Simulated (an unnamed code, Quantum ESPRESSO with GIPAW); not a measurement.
# 17O and 77Se NMR of SeO2, calculated

Aim: the magnetic shielding tensor of every site in SeO2 and the field gradients at its nuclei.

Method: DFT, PBEsol, plane-wave PAW (pslibrary 1.0.0 recipes), scalar-relativistic, GIPAW; a patched development version of the program, in Quantum ESPRESSO with GIPAW 8.0dev (patched build).

## Step 1: The structure

The structure is orthorhombic, space group Pmc2_1 (No. 26). The conventional cell has a = 5.072 Å, b = 4.470 Å, c = 7.531 Å, α = 90.00°, β = 90.00°, γ = 90.00°. Nearest to Se lie 3 O at 1.66 to 1.81 Å. Nearest to Se lie 3 O at 1.65 to 1.82 Å. O has 1 Se at 1.66 Å nearest. O has 1 Se at 1.65 Å nearest. Nearest to O lie 2 Se at 1.81 to 1.82 Å. Farther neighbours and most contacts between anions are not listed.

The cell is an entry of the Crystallography Open Database; it need not be the form that is stable at ambient conditions.

This structure had its atoms relaxed beforehand (DFT, PBEsol, plane-wave PAW (pslibrary 1.0.0 recipes), Quantum ESPRESSO with GIPAW), starting from the database entry, since shieldings follow bond lengths closely.

## Step 2: Self-consistent run

The shielding is a linear response of the occupied states, which this run provides. It is converged far beyond what an energy needs, since the response uses the wavefunctions themselves. No empty states are asked for: the response is solved without them. The mesh has a spacing of 0.36 Å⁻¹ at most. The PAW files were made with ld1.x from the pslibrary 1.0.0 recipes, with GIPAW reconstruction switched on.

The input, scf.in:

```
&control
  calculation = 'scf'
  prefix = 'x'
  outdir = './tmp/'
  pseudo_dir = './'
/
&system
  ibrav = 0
  nat = 12
  ntyp = 2
  ecutwfc = 65
  ecutrho = 390
  nbnd = 56
/
&electrons
  conv_thr = 1.0d-10
  mixing_beta = 0.7
  electron_maxstep = 100
/
ATOMIC_SPECIES
  Se 78.971 Se.pbesol-dn-kjpaw_psl.1.0.0-gipaw.UPF
  O 15.999 O.pbesol-n-kjpaw_psl.1.0.0-gipaw.UPF
CELL_PARAMETERS angstrom
  5.07220000 0.00000000 0.00000000
  0.00000000 4.47040000 0.00000000
  0.00000000 0.00000000 7.53090000
ATOMIC_POSITIONS crystal
  Se 0.00000000 0.88165743 0.87483383
  Se 0.00000000 0.11834257 0.37483383
  Se 0.50000000 0.73797090 0.50370818
  Se 0.50000000 0.26202910 0.00370818
  O 0.00000000 0.24541740 0.16828360
  O 0.00000000 0.75458260 0.66828360
  O 0.50000000 0.37553628 0.46490659
  O 0.50000000 0.62446372 0.96490659
  O 0.25117157 0.83606042 0.33903390
  O 0.74882843 0.16393958 0.83903390
  O 0.74882843 0.83606042 0.33903390
  O 0.25117157 0.16393958 0.83903390
K_POINTS automatic
  4 4 3 1 1 1
```

On the command line:

```
$ mpirun -np 4 pw.x -nk 4 -in scf.in > scf.out
```

The log of the run:

```text
using ibrav=0 with symmetry is DISCOURAGED, use correct ibrav instead

     bravais-lattice index     =            0
     lattice parameter (alat)  =       9.5851  a.u.
     unit-cell volume          =    1152.3549 (a.u.)^3
     number of atoms/cell      =           12
     number of atomic types    =            2
     number of electrons       =       112.00
     number of Kohn-Sham states=           56
     kinetic-energy cutoff     =      65.0000  Ry
     charge density cutoff     =     390.0000  Ry
     scf convergence threshold =      1.0E-10
     mixing beta               =       0.7000
     number of iterations used =            8  plain     mixing
     Exchange-correlation= SLA-PW-PSX-PSC
                           (   1   4  10   8   0   0   0)
[...]
Se               16.00    78.97100     Se( 1.00)
     O                 6.00    15.99900     O ( 1.00)

      4 Sym. Ops. (no inversion) found ( 2 have fractional translation)
[...]
number of k points=     8
[...]
Dense  grid:   149789 G-vectors     FFT dimensions: (  64,  54,  90)

     Smooth grid:    81507 G-vectors     FFT dimensions: (  50,  45,  80)

     Check: negative core charge=   -0.000003

     Initial potential from superposition of free atoms

     starting charge     111.9997, renormalised to     112.0000
     Starting wfcs are   68 randomized atomic wfcs

     Self-consistent Calculation

     iteration #  1     ecut=    65.00 Ry     beta= 0.70
     Davidson diagonalization with overlap
     ethr =  1.00E-02,  avg # of iterations =  2.0

     total energy              =   -1920.19710594 Ry
     estimated scf accuracy    <       4.35472274 Ry

     iteration #  2     ecut=    65.00 Ry     beta= 0.70
     Davidson diagonalization with overlap
     ethr =  3.89E-03,  avg # of iterations =  7.2

     total energy              =   -1921.95008378 Ry
     estimated scf accuracy    <       6.99518164 Ry

     iteration #  3     ecut=    65.00 Ry     beta= 0.70
     Davidson diagonalization with overlap
     ethr =  3.89E-03,  avg # of iterations =  2.0

     total energy              =   -1921.23246618 Ry
     estimated scf accuracy    <       2.02565911 Ry

[...]
total energy              =   -1922.92748260 Ry
[...]
iteration # 20     ecut=    65.00 Ry     beta= 0.70
     Davidson diagonalization with overlap
     ethr =  1.48E-12,  avg # of iterations =  5.6

     total energy              =   -1922.92748260 Ry
     estimated scf accuracy    <          1.6E-09 Ry

     iteration # 21     ecut=    65.00 Ry     beta= 0.70
     Davidson diagonalization with overlap
     ethr =  1.40E-12,  avg # of iterations =  5.9

     End of self-consistent calculation
     [one-electron energies left out]

!    total energy              =   -1922.92748260 Ry
     total all-electron energy =    -20627.178318 Ry
     estimated scf accuracy    <          2.3E-11 Ry

     The total energy is the sum of the following terms:
     one-electron contribution =   -1021.28044105 Ry
     hartree contribution      =     545.08516510 Ry
     xc contribution           =    -171.00002315 Ry
     ewald contribution        =    -650.55942904 Ry
     one-center paw contrib.   =    -625.17275446 Ry

     convergence has been achieved in  21 iterations
[...]
JOB DONE.
```

It took 83 s on 4 MPI ranks of Arm Neoverse V2, shared host; peak memory 1.2 GiB.

It converged in 21 cycles to an estimated accuracy of 2e-11 Ry, on 8 irreducible k-points.

## Step 3: Shieldings

The job finds the current that a weak uniform field induces (applied as a long wave, q_gipaw) and the field that this current makes at each nucleus. On atoms with p or d valence electrons much of the paramagnetic part arises close to the nucleus, where the PAW partial waves rebuild the true states. pawproj makes the reconstruction use the PAW data sets' own projectors.

The input, nmr.in:

```
&inputgipaw
  job = 'nmr'
  prefix = 'x'
  tmp_dir = './tmp/'
  restart_mode = 'from_scratch'
  verbosity = 'low'
  q_gipaw = 0.01
  spline_ps = .true.
  conv_threshold = 1.0d-11
  use_nmr_macroscopic_shape = .false.
  pawproj(1) = .true.
  pawproj(2) = .true.
/
```

On the command line:

```
$ mpirun -np 4 gipaw.x -in nmr.in > nmr.out
```

The log of the run:

```text
[banner, memory and clock lines left out]
[a note of our patched build left out]

     Parallelizing q-star over 1 images

     IMPORTANT: XC functional enforced from input :
     Exchange-correlation= PBESOL
                           (   1   4  10   8   0   0   0)
     Any further DFT definition will be discarded
     Please, verify this is what you really want

     Check: negative core charge=   -0.000003
[...]
alpha_pv=     98.1191 eV

     spline_ps is .false., expect some extrapolation errors

     q-space interpolation up to    78.00 Rydberg

     GIPAW job: nmr
     NMR macroscopic correction: no
[...]
Computing the magnetic susceptibility     isolve=0    ethr=  0.1000E-10
     Starting from scratch
     k-point #    1 of     8      pool #  1    cpu time:       1.2
[...]
End of magnetic susceptibility calculation

     f-sum rule (1st term):
           -78.3190          0.0000          0.0000
             0.0000        -78.3383          0.0000
             0.0000          0.0000        -78.3257

     f-sum rule (2nd term):
            -1.3724          0.0000          0.0000
             0.0000         -1.4008          0.0000
             0.0000          0.0000         -1.4105

     f-sum rule (should be   -79.7344):
           -79.6914          0.0000          0.0000
             0.0000        -79.7391          0.0000
             0.0000          0.0000        -79.7362

[... susceptibilities left out ...]
     Contributions to the NMR chemical shifts: -------------------------------

     Macroscopic shape contribution in ppm:                    0.00
             0.0000          0.0000          0.0000
             0.0000          0.0000          0.0000
             0.0000          0.0000          0.0000

     Core contribution in ppm:

     Atom  1  Se  pos: (  0.000000  0.777052  1.298901)  core sigma:        2629.72
     Atom  2  Se  pos: (  0.000000  0.104302  0.556531)  core sigma:        2629.72
     Atom  3  Se  pos: (  0.500000  0.650413  0.747876)  core sigma:        2629.72
     Atom  4  Se  pos: (  0.500000  0.230940  0.005506)  core sigma:        2629.72
     Atom  5  O   pos: (  0.000000  0.216299  0.249857)  core sigma:         270.50
     Atom  6  O   pos: (  0.000000  0.665054  0.992228)  core sigma:         270.50
     Atom  7  O   pos: (  0.500000  0.330980  0.690266)  core sigma:         270.50
     Atom  8  O   pos: (  0.500000  0.550373  1.432636)  core sigma:         270.50
     Atom  9  O   pos: (  0.251172  0.736865  0.503377)  core sigma:         270.50
     Atom 10  O   pos: (  0.748828  0.144489  1.245747)  core sigma:         270.50
     Atom 11  O   pos: (  0.748828  0.736865  0.503377)  core sigma:         270.50
     Atom 12  O   pos: (  0.251172  0.144489  1.245747)  core sigma:         270.50

     Bare contribution in ppm:

     Atom  1  Se  pos: (  0.000000  0.777052  1.298901)  bare sigma:          13.68
[...]
Atom  2  Se  pos: (  0.000000  0.104302  0.556531)  bare sigma:          13.68
[...]
Atom  3  Se  pos: (  0.500000  0.650413  0.747876)  bare sigma:          12.97
[...]
Atom  4  Se  pos: (  0.500000  0.230940  0.005506)  bare sigma:          12.97
[...]
Atom  5  O   pos: (  0.000000  0.216299  0.249857)  bare sigma:         -25.39
[...]
Atom  6  O   pos: (  0.000000  0.665054  0.992228)  bare sigma:         -25.39
[...]
Atom  7  O   pos: (  0.500000  0.330980  0.690266)  bare sigma:         -21.87
[...]
Atom  8  O   pos: (  0.500000  0.550373  1.432636)  bare sigma:         -21.87
[...]
Atom  9  O   pos: (  0.251172  0.736865  0.503377)  bare sigma:         -36.82
[...]
Atom 10  O   pos: (  0.748828  0.144489  1.245747)  bare sigma:         -36.82
[...]
Atom 11  O   pos: (  0.748828  0.736865  0.503377)  bare sigma:         -36.82
[...]
Atom 12  O   pos: (  0.251172  0.144489  1.245747)  bare sigma:         -36.82
[...]
Diamagnetic contribution in ppm:

     Atom  1  Se  pos: (  0.000000  0.777052  1.298901)  dia sigma:         318.10
[...]
Atom  2  Se  pos: (  0.000000  0.104302  0.556531)  dia sigma:         318.10
[...]
Atom  3  Se  pos: (  0.500000  0.650413  0.747876)  dia sigma:         318.08
[...]
Atom  4  Se  pos: (  0.500000  0.230940  0.005506)  dia sigma:         318.08
[...]
Atom  5  O   pos: (  0.000000  0.216299  0.249857)  dia sigma:          16.70
[...]
Atom  6  O   pos: (  0.000000  0.665054  0.992228)  dia sigma:          16.70
[...]
Atom  7  O   pos: (  0.500000  0.330980  0.690266)  dia sigma:          16.72
[...]
Atom  8  O   pos: (  0.500000  0.550373  1.432636)  dia sigma:          16.72
[...]
Atom  9  O   pos: (  0.251172  0.736865  0.503377)  dia sigma:          16.74
[...]
Atom 10  O   pos: (  0.748828  0.144489  1.245747)  dia sigma:          16.74
[...]
Atom  3  Se  pos: (  0.500000  0.650413  0.747876)  para sigma:       -1765.60
[...]
Atom  4  Se  pos: (  0.500000  0.230940  0.005506)  para sigma:       -1765.60
[...]
Atom  5  O   pos: (  0.000000  0.216299  0.249857)  para sigma:        -109.25
[...]
Atom  6  O   pos: (  0.000000  0.665054  0.992228)  para sigma:        -109.25
[...]
Atom  7  O   pos: (  0.500000  0.330980  0.690266)  para sigma:        -101.94
[...]
Atom  8  O   pos: (  0.500000  0.550373  1.432636)  para sigma:        -101.94
[...]
Atom  9  O   pos: (  0.251172  0.736865  0.503377)  para sigma:        -134.43
[...]
Atom 10  O   pos: (  0.748828  0.144489  1.245747)  para sigma:        -134.43
[...]
Atom 11  O   pos: (  0.748828  0.736865  0.503377)  para sigma:        -134.43
[...]
Atom 12  O   pos: (  0.251172  0.144489  1.245747)  para sigma:        -134.43
[...]
Paramagnetic US occ-occ contribution in ppm:

     Atom  1  Se  pos: (  0.000000  0.777052  1.298901)  para_oo sigma:          -7.31
[...]
Atom  2  Se  pos: (  0.000000  0.104302  0.556531)  para_oo sigma:          -7.31
[...]
Atom  3  Se  pos: (  0.500000  0.650413  0.747876)  para_oo sigma:          -7.58
[...]
Atom  4  Se  pos: (  0.500000  0.230940  0.005506)  para_oo sigma:          -7.58
[...]
Atom  5  O   pos: (  0.000000  0.216299  0.249857)  para_oo sigma:          -1.12
[...]
Atom  6  O   pos: (  0.000000  0.665054  0.992228)  para_oo sigma:          -1.12
[...]
Atom  7  O   pos: (  0.500000  0.330980  0.690266)  para_oo sigma:          -1.16
[...]
Atom  8  O   pos: (  0.500000  0.550373  1.432636)  para_oo sigma:          -1.16
[...]
Atom  9  O   pos: (  0.251172  0.736865  0.503377)  para_oo sigma:          -0.51
[...]
Atom 10  O   pos: (  0.748828  0.144489  1.245747)  para_oo sigma:          -0.51
[...]
Atom 11  O   pos: (  0.748828  0.736865  0.503377)  para_oo sigma:          -0.51
[...]
Atom 12  O   pos: (  0.251172  0.144489  1.245747)  para_oo sigma:          -0.51
[...]
Paramagnetic US L_R Q_R contribution in ppm:

     Atom  1  Se  pos: (  0.000000  0.777052  1.298901)  para_lq sigma:       -1005.93
[...]
Atom  2  Se  pos: (  0.000000  0.104302  0.556531)  para_lq sigma:       -1005.93
[...]
Atom  3  Se  pos: (  0.500000  0.650413  0.747876)  para_lq sigma:       -1007.42
[...]
Atom  4  Se  pos: (  0.500000  0.230940  0.005506)  para_lq sigma:       -1007.42
[...]
Atom  5  O   pos: (  0.000000  0.216299  0.249857)  para_lq sigma:        -224.85
[...]
Atom  6  O   pos: (  0.000000  0.665054  0.992228)  para_lq sigma:        -224.85
[...]
Atom  7  O   pos: (  0.500000  0.330980  0.690266)  para_lq sigma:        -224.22
[...]
Atom  8  O   pos: (  0.500000  0.550373  1.432636)  para_lq sigma:        -224.22
[...]
Atom  9  O   pos: (  0.251172  0.736865  0.503377)  para_lq sigma:        -229.59
[...]
Atom 10  O   pos: (  0.748828  0.144489  1.245747)  para_lq sigma:        -229.59
[...]
Atom 11  O   pos: (  0.748828  0.736865  0.503377)  para_lq sigma:        -229.59
[...]
Atom 12  O   pos: (  0.251172  0.144489  1.245747)  para_lq sigma:        -229.59
[...]
Total NMR chemical shifts in ppm: ---------------------------------------
     (adopting the Simpson convention for anisotropy and asymmetry)-----------

     Atom  1  Se  pos: (  0.000000  0.777052  1.298901)  Total sigma:         206.45
            28.2885          0.0000          0.0000
             0.0000        -88.1469        -26.1721
             0.0000        -28.5924        679.1981

     Se      1    anisotropy:    710.59    eta:    0.2478
[...]
Atom  2  Se  pos: (  0.000000  0.104302  0.556531)  Total sigma:         206.45
[... its tensor is left out ...]
     Atom  3  Se  pos: (  0.500000  0.650413  0.747876)  Total sigma:         180.16
           -45.1386         -0.0000          0.0000
            -0.0000        546.0757        419.4774
             0.0000        387.5427         39.5507

     Se      3    anisotropy:    883.58    eta:    0.2350
[...]
Atom  4  Se  pos: (  0.500000  0.230940  0.005506)  Total sigma:         180.16
[... its tensor is left out ...]
     Atom  5  O   pos: (  0.000000  0.216299  0.249857)  Total sigma:         -73.42
             7.6395          0.0000         -0.0000
             0.0000       -137.8524         79.5111
             0.0000         23.8442        -90.0327

     O       5    anisotropy:   -146.20    eta:    0.6632
[...]
Atom  6  O   pos: (  0.000000  0.665054  0.992228)  Total sigma:         -73.42
[... its tensor is left out ...]
     Atom  7  O   pos: (  0.500000  0.330980  0.690266)  Total sigma:         -61.96
            23.8506          0.0000         -0.0000
             0.0000       -118.2362         25.1110
             0.0000         67.2906        -91.4868

     O       7    anisotropy:   -136.50    eta:    0.8859
[...]
Atom  8  O   pos: (  0.500000  0.550373  1.432636)  Total sigma:         -61.96
[... its tensor is left out ...]
     Atom  9  O   pos: (  0.251172  0.736865  0.503377)  Total sigma:        -114.11
          -104.2462          6.7194         -2.6862
            11.1093        -99.0948        -39.3953
             3.5619        -26.5318       -138.9966

     O       9    anisotropy:    -65.84    eta:    0.6322
[...]
Atom 10  O   pos: (  0.748828  0.144489  1.245747)  Total sigma:        -114.11
[... its tensor is left out ...]
     Atom 11  O   pos: (  0.748828  0.736865  0.503377)  Total sigma:        -114.11
[... its tensor is left out ...]
     Atom 12  O   pos: (  0.251172  0.144489  1.245747)  Total sigma:        -114.11
[... its tensor is left out ...]
```

Elapsed: 21 min, on 4 MPI ranks; peak memory 0.65 GiB.

The f-sum rule is met to 0.043 of 79.7 (0.05 %). Converged shieldings require that this miss be small, but a small miss does not prove them.

From the symmetric part of each tensor, with principal values σ11 ≤ σ22 ≤ σ33: σ_iso is their mean, the span is σ33 − σ11 and the skew 3(σ_iso − σ22)/span. (gipaw.x prints an anisotropy in another convention.)

| site | atom no. | atoms in cell | σ_iso (ppm) | span (ppm) | skew |
| --- | --- | --- | --- | --- | --- |
| Se(1) | 1 | 2 | 206.4 | 769.3 | 0.69 |
| Se(2) | 3 | 2 | 180.2 | 952.8 | 0.71 |
| O(1) | 5 | 2 | -73.4 | 178.5 | -0.28 |
| O(2) | 7 | 2 | -62.0 | 176.8 | -0.09 |
| O(3) | 9 | 4 | -114.1 | 79.7 | -0.30 |

The macroscopic shape term is switched off. For a spherical sample the valence susceptibility of this run would add about 7 ppm to every site, a rough estimate, since the susceptibility converges slowly and lacks part of the PAW terms. Differences within the crystal don't depend on it, but shieldings of different compounds can't be compared to better than a few ppm without it.

In this run the largest span is that of Se(2) (site symmetry m), with principal values -183.6, -45.1 and 769.2 ppm.

(Continued in part 2 of 2.)

[Banner, clock, file and message-heading lines were taken out of the pw.x and gipaw.x logs.]

[Logs are printed without paths, hosts, clocks, repeated set-up lines and the standing remarks that a program may print on its own settings, such as how far it seeks lower states.]

[Hosts, paths, dates, database ids (printed as entryN), source tags and the programs' standing remarks are cut or masked in the printed files.]

[Where no reference line passes its bar on scatter, no shift is given, so a measured shift of this compound may stand uncompared.]
